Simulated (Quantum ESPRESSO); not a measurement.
**KMgF3 (Pm-3m): functionals and potentials for phonons**

Wanted: the same phonon run on KMgF3 (Pm-3m) at several levels.

Main program and level: Quantum ESPRESSO 7.5; DFT LDA, scalar-relativistic, plane waves, PseudoDojo norm-conserving pseudopotentials.

## 1. Starting point

Symmetry: Pm-3m, No. 221, cubic system. The conventional cell has a = 3.986 Å, b = 3.986 Å, c = 3.986 Å, α = 90.00°, β = 90.00°, γ = 90.00°. K has 12 F at 2.82 Å nearest. Nearest to Mg lie 6 F at 1.99 Å. Nearest to F lie 2 Mg at 1.99 Å and 4 K at 2.82 Å. Farther neighbours and most contacts between anions are not listed.

Structure file:

```cif
data_structure
_symmetry_space_group_name_H-M 'P 1'
_symmetry_Int_Tables_number 1
_cell_length_a 3.9859
_cell_length_b 3.9859
_cell_length_c 3.9859
_cell_angle_alpha 90.000
_cell_angle_beta 90.000
_cell_angle_gamma 90.000
_cell_volume 63.33
loop_
_atom_site_label
_atom_site_type_symbol
_atom_site_fract_x
_atom_site_fract_y
_atom_site_fract_z
_atom_site_occupancy
K1 K 0.50000 0.50000 0.50000 1
Mg2 Mg 0.00000 0.00000 0.00000 1
F3 F 0.50000 0.00000 0.00000 1
F4 F 0.00000 0.50000 0.00000 1
F5 F 0.00000 0.00000 0.50000 1
```

## 2. A first look

A cheap run with smearing and empty bands tells whether the crystal has a gap, which decides between fixed occupations and smearing later on.

probe.in

```
&control
   calculation = 'scf'
   prefix = 'x'
   outdir = './tmp'
   pseudo_dir = './pseudo'
   tprnfor = .true.
   tstress = .true.
   verbosity = 'high'
/
&system
   ibrav = 0
   nat = 5
   ntyp = 3
   ecutwfc = 84.0
   occupations = 'smearing'
   smearing = 'gaussian'
   degauss = 0.01
/
&electrons
   conv_thr = 1.0d-07
   mixing_beta = 0.7
   electron_maxstep = 100
/
ATOMIC_SPECIES
 K      39.0983  K.upf
 Mg     24.3050  Mg.upf
 F      18.9984  F.upf
CELL_PARAMETERS angstrom
     3.985900000    0.000000000    0.000000000
     0.000000000    3.985900000    0.000000000
     0.000000000    0.000000000    3.985900000
ATOMIC_POSITIONS crystal
 K      0.500000000   0.500000000   0.500000000
 Mg     0.000000000   0.000000000   0.000000000
 F      0.500000000   0.000000000   0.000000000
 F      0.000000000   0.500000000   0.000000000
 F      0.000000000   0.000000000   0.500000000
K_POINTS automatic
 4 4 4 0 0 0
```

Launch:

```bash
> OMP_NUM_THREADS=1 mpirun -n 4 pw.x -nk 4 -in probe.in > probe.out
```

Output:

```text
[banners, grids, parts of the stress and lines that vanish by symmetry left out]
Program PWSCF v.7.5
     Message from routine setup:
     using ibrav=0 with symmetry is DISCOURAGED, use correct ibrav instead
[...]
kinetic-energy cutoff     =      84.0000  Ry
     charge density cutoff     =     336.0000  Ry
     scf convergence threshold =      1.0E-07
[...]
Exchange-correlation= SLA  PW   NOGX NOGC
                           (   1   4   0   0   0   0   0)
[...]
48 Sym. Ops., with inversion, found
[...]
(     0          1          0      )
                  (     0          0          1      )
[...]
(  0.0000000  1.0000000  0.0000000 )
                  (  0.0000000  0.0000000  1.0000000 )
[...]
(     0         -1          0      )
                  (     0          0          1      )
[...]
( -1.0000000  0.0000000  0.0000000 )
                  (  0.0000000  1.0000000  0.0000000 )
[...]
number of k points=    10  Gaussian smearing, width (Ry)=  0.0100
[...]
End of self-consistent calculation
[...]
the Fermi energy is     6.6483 ev
!    total energy              =    -326.58640500 Ry
[...]
convergence has been achieved in   7 iterations
[...]
atom    1 type  1   force =     0.00000000    0.00000000    0.00000000
     atom    2 type  2   force =     0.00000000    0.00000000    0.00000000
     atom    3 type  3   force =     0.00000000    0.00000000    0.00000000
     atom    4 type  3   force =     0.00000000    0.00000000    0.00000000
     atom    5 type  3   force =     0.00000000    0.00000000    0.00000000
[...]
Total force =     0.000000     Total SCF correction =     0.000000
[...]
total   stress  (Ry/bohr**3)                   (kbar)     P=      -45.69
[...]
XML data file, charge density, pseudopotentials, collected wavefunctions

   JOB DONE.
```

The job ended after 6.2 s (4 MPI ranks of Intel Xeon at 2.70GHz, shared host; 23 s of CPU time).

Read from the output:

```yaml
volume_per_atom: 12.67 Å³
pressure: -4.569 GPa
gap_on_the_k_mesh: 6.998 eV
```

A gap of 7.0 eV opens on this mesh, so the crystal is taken as an insulator; the start stands at -4.6 GPa.

## 3. Relaxing the cell and atoms

The relaxation runs at a cutoff a fifth above that of the response, since stress converges more slowly with the basis than frequencies do. Forces and stress are brought to rest with tight thresholds.

relax.in

```
&control
   calculation = 'vc-relax'
   prefix = 'x'
   outdir = './tmp'
   pseudo_dir = './pseudo'
   tprnfor = .true.
   tstress = .true.
   forc_conv_thr = 2.0d-05
   etot_conv_thr = 1.0d-07
   nstep = 40
/
&system
   ibrav = 0
   nat = 5
   ntyp = 3
   ecutwfc = 101
   occupations = 'fixed'
   nbnd = 22
/
&electrons
   conv_thr = 1.0d-11
   mixing_beta = 0.7
   electron_maxstep = 100
/
&ions
/
&cell
   press_conv_thr = 0.2
/
ATOMIC_SPECIES
 K      39.0983  K.upf
 Mg     24.3050  Mg.upf
 F      18.9984  F.upf
CELL_PARAMETERS angstrom
     3.985900000    0.000000000    0.000000000
     0.000000000    3.985900000    0.000000000
     0.000000000    0.000000000    3.985900000
ATOMIC_POSITIONS crystal
 K      0.500000000   0.500000000   0.500000000
 Mg     0.000000000   0.000000000   0.000000000
 F      0.500000000   0.000000000   0.000000000
 F      0.000000000   0.500000000   0.000000000
 F      0.000000000   0.000000000   0.500000000
K_POINTS automatic
 6 6 6 0 0 0
```

Launch:

```bash
> OMP_NUM_THREADS=1 mpirun -n 4 pw.x -nk 4 -in relax.in > relax.out
```

Output:

```text
[banners, grids, parts of the stress and lines that vanish by symmetry left out]
[banner, memory and clock lines left out]
Program PWSCF v.7.5

[...]
kinetic-energy cutoff     =     101.0000  Ry
     charge density cutoff     =     404.0000  Ry
     scf convergence threshold =      1.0E-11
[...]
energy convergence thresh.=      1.0E-07
     force convergence thresh. =      2.0E-05
     press convergence thresh. =      2.0E-01
     Exchange-correlation= SLA  PW   NOGX NOGC
                           (   1   4   0   0   0   0   0)
[...]
48 Sym. Ops., with inversion, found
[...]
number of k points=    20
[...]
End of self-consistent calculation
[...]
highest occupied, lowest unoccupied level (ev):     2.4612    9.4593
!    total energy              =    -326.58650552 Ry
[...]
convergence has been achieved in  11 iterations
[...]
atom    1 type  1   force =     0.00000000    0.00000000    0.00000000
     atom    2 type  2   force =     0.00000000    0.00000000    0.00000000
     atom    3 type  3   force =     0.00000000    0.00000000    0.00000000
     atom    4 type  3   force =     0.00000000    0.00000000    0.00000000
     atom    5 type  3   force =     0.00000000    0.00000000    0.00000000
     Total force =     0.000000     Total SCF correction =     0.000000
[...]
total   stress  (Ry/bohr**3)                   (kbar)     P=      -45.29
[...]
number of bfgs steps    =   0
[...]
CELL_PARAMETERS (angstrom)
[...]
ATOMIC_POSITIONS (crystal)
K                0.5000000000        0.5000000000        0.5000000000
Mg               0.0000000000        0.0000000000        0.0000000000
F                0.5000000000        0.0000000000        0.0000000000
F                0.0000000000        0.5000000000        0.0000000000
[...]
New effective cutoffs (rho, wfc):  409.87  102.57
[...]
End of self-consistent calculation
[...]
highest occupied, lowest unoccupied level (ev):     2.6846    9.8609
!    total energy              =    -326.58899979 Ry
[...]
convergence has been achieved in   7 iterations
[...]
atom    1 type  1   force =     0.00000000    0.00000000    0.00000000
     atom    2 type  2   force =     0.00000000    0.00000000    0.00000000
     atom    3 type  3   force =     0.00000000    0.00000000    0.00000000
     atom    4 type  3   force =     0.00000000    0.00000000    0.00000000
     atom    5 type  3   force =     0.00000000    0.00000000    0.00000000
     Total force =     0.000000     Total SCF correction =     0.000000
[...]
total   stress  (Ry/bohr**3)                   (kbar)     P=      -29.30
[...]
number of bfgs steps    =   1
[...]
CELL_PARAMETERS (angstrom)
[...]
ATOMIC_POSITIONS (crystal)
[...]
New effective cutoffs (rho, wfc):  419.58  105.00
[...]
End of self-consistent calculation
[...]
highest occupied, lowest unoccupied level (ev):     3.0350   10.4914
!    total energy              =    -326.59055277 Ry
[...]
convergence has been achieved in   9 iterations
[...]
atom    1 type  1   force =     0.00000000    0.00000000    0.00000000
     atom    2 type  2   force =     0.00000000    0.00000000    0.00000000
     atom    3 type  3   force =     0.00000000    0.00000000    0.00000000
     atom    4 type  3   force =     0.00000000    0.00000000    0.00000000
[...]
Total force =     0.000000     Total SCF correction =     0.000000
[...]
total   stress  (Ry/bohr**3)                   (kbar)     P=       -1.50
[...]
number of bfgs steps    =   2
[...]
CELL_PARAMETERS (angstrom)
[...]
ATOMIC_POSITIONS (crystal)
[...]
New effective cutoffs (rho, wfc):  420.10  105.13
[...]
End of self-consistent calculation
[...]
highest occupied, lowest unoccupied level (ev):     3.0539   10.5256
!    total energy              =    -326.59055635 Ry
[...]
convergence has been achieved in   7 iterations
[...]
Total force =     0.000000     Total SCF correction =     0.000000
[...]
total   stress  (Ry/bohr**3)                   (kbar)     P=        0.10
[...]
number of bfgs steps    =   3
[...]
CELL_PARAMETERS (angstrom)
[...]
ATOMIC_POSITIONS (crystal)
[...]
New effective cutoffs (rho, wfc):  420.07  105.12
[...]
End of self-consistent calculation
[...]
highest occupied, lowest unoccupied level (ev):     3.0528   10.5234
!    total energy              =    -326.59055636 Ry
[...]
convergence has been achieved in   4 iterations
[...]
atom    3 type  3   force =     0.00000000    0.00000000    0.00000000
     atom    4 type  3   force =     0.00000000    0.00000000    0.00000000
     atom    5 type  3   force =     0.00000000    0.00000000    0.00000000
     Total force =     0.000000     Total SCF correction =     0.000000
[...]
total   stress  (Ry/bohr**3)                   (kbar)     P=        0.00
[...]
bfgs converged in   5 scf cycles and   4 bfgs steps
[...]
End of BFGS Geometry Optimization
     Final enthalpy           =    -326.5905563642 Ry
     File ./tmp/x.bfgs deleted, as requested
[...]
CELL_PARAMETERS (angstrom)
[...]
ATOMIC_POSITIONS (crystal)
[...]
F                0.0000000000        0.5000000000        0.0000000000
F                0.0000000000        0.0000000000        0.5000000000
[...]
Final scf calculation at the relaxed structure.
[...]
kinetic-energy cutoff     =     101.0000  Ry
     charge density cutoff     =     404.0000  Ry
     scf convergence threshold =      1.0E-13
[...]
press convergence thresh. =      2.0E-01
     Exchange-correlation= SLA  PW   NOGX NOGC
                           (   1   4   0   0   0   0   0)
[...]
48 Sym. Ops., with inversion, found
[...]
number of k points=    20
[...]
End of self-consistent calculation
[...]
highest occupied, lowest unoccupied level (ev):     3.0527   10.5234
!    total energy              =    -326.59054252 Ry
[...]
convergence has been achieved in  12 iterations
[...]
atom    1 type  1   force =     0.00000000    0.00000000    0.00000000
     atom    2 type  2   force =     0.00000000    0.00000000    0.00000000
     atom    3 type  3   force =     0.00000000    0.00000000    0.00000000
     atom    4 type  3   force =     0.00000000    0.00000000    0.00000000
     atom    5 type  3   force =     0.00000000    0.00000000    0.00000000
     Total force =     0.000000     Total SCF correction =     0.000000
[...]
total   stress  (Ry/bohr**3)                   (kbar)     P=       -0.07
[...]
XML data file, charge density, pseudopotentials, collected wavefunctions
```

Run time: 89 s. Hardware: 4 MPI ranks; 5.9 min of CPU time.

Relaxation path:

| step | energy less that of the first step (eV) | largest force (eV/Å) | pressure (GPa) | volume (Å³) |
| --- | --- | --- | --- | --- |
| 1 | 0.0000 | 0.0000 | -4.53 | 63.33 |
| 2 | -0.0339 | 0.0000 | -2.93 | 61.87 |
| 3 | -0.0551 | 0.0000 | -0.15 | 59.74 |
| 4 | -0.0551 | 0.0000 | 0.01 | 59.63 |
| 5 | -0.0551 | 0.0000 | 0.00 | 59.64 |
| 6 | -0.0549 | 0.0000 | -0.01 | 59.64 |

| conventional cell, symmetrised | before | after | change |
| --- | --- | --- | --- |
| a (Å) | 3.986 | 3.907 | -2.0 % |
| b (Å) | 3.986 | 3.907 | -2.0 % |
| c (Å) | 3.986 | 3.907 | -2.0 % |
| volume (Å³/atom) | 12.67 | 11.93 | -5.8 % |

The last row of the table of steps is pw.x's closing run on a basis chosen anew for the final cell, so its energy can jump.

Read from the output:

| Property | Result |
| --- | --- |
| volume per atom | 11.93 Å³ |
| pressure | -0.007000 GPa |
| gap on the k-mesh | 7.471 eV |

The volume changes by -5.8 % from the cell with which this run began.

## 4. Ground state

Perturbation theory inherits every error of the wavefunctions, so the threshold is set near the limit of the arithmetic. With a gap, occupations are fixed, which also allows the response to an electric field.

scf.in

```
&control
   calculation = 'scf'
   prefix = 'x'
   outdir = './tmp'
   pseudo_dir = './pseudo'
   tprnfor = .true.
   tstress = .true.
/
&system
   ibrav = 0
   nat = 5
   ntyp = 3
   ecutwfc = 84.0
   occupations = 'fixed'
   nbnd = 22
/
&electrons
   conv_thr = 1.0d-12
   mixing_beta = 0.7
   electron_maxstep = 100
/
ATOMIC_SPECIES
 K      39.0983  K.upf
 Mg     24.3050  Mg.upf
 F      18.9984  F.upf
CELL_PARAMETERS angstrom
     3.906930415    0.000000000    0.000000000
     0.000000000    3.906930415    0.000000000
     0.000000000    0.000000000    3.906930415
ATOMIC_POSITIONS crystal
 K      0.500000000   0.500000000   0.500000000
 Mg     0.000000000   0.000000000   0.000000000
 F      0.500000000   0.000000000   0.000000000
 F      0.000000000   0.500000000   0.000000000
 F      0.000000000   0.000000000   0.500000000
K_POINTS automatic
 6 6 6 0 0 0
```

Launch:

```bash
> OMP_NUM_THREADS=1 mpirun -n 4 pw.x -nk 4 -in scf.in > scf.out
```

Output:

```text
[banners, grids, parts of the stress and lines that vanish by symmetry left out]
[banner, memory and clock lines left out]
Program PWSCF v.7.5

[...]
kinetic-energy cutoff     =      84.0000  Ry
     charge density cutoff     =     336.0000  Ry
     scf convergence threshold =      1.0E-12
[...]
Exchange-correlation= SLA  PW   NOGX NOGC
                           (   1   4   0   0   0   0   0)
[...]
48 Sym. Ops., with inversion, found
[...]
number of k points=    20
[...]
End of self-consistent calculation
[...]
highest occupied, lowest unoccupied level (ev):     3.0528   10.5235
!    total energy              =    -326.59044278 Ry
[...]
convergence has been achieved in  12 iterations
[...]
atom    1 type  1   force =     0.00000000    0.00000000    0.00000000
     atom    2 type  2   force =     0.00000000    0.00000000    0.00000000
     atom    3 type  3   force =     0.00000000    0.00000000    0.00000000
     atom    4 type  3   force =     0.00000000    0.00000000    0.00000000
     atom    5 type  3   force =     0.00000000    0.00000000    0.00000000
     Total force =     0.000000     Total SCF correction =     0.000000
[...]
total   stress  (Ry/bohr**3)                   (kbar)     P=       -0.20
[...]
XML data file, charge density, pseudopotentials, collected wavefunctions
```

It took 20 s on 4 MPI ranks.

Numbers from this step:

```
pressure : -0.02 GPa
```

The cell stands at -0.02 GPa, close enough for phonons.

(Part 1 of 5 ends here.)

[Host names and launcher messages were left out of these logs when they were recorded.]

[Logs are printed without paths, hosts, clocks, repeated set-up lines and the standing remarks that a program may print on its own settings, such as how far it seeks lower states.]

[Hosts, paths, dates, database ids (printed as entryN), source tags and the programs' standing remarks are cut or masked in the printed files.]
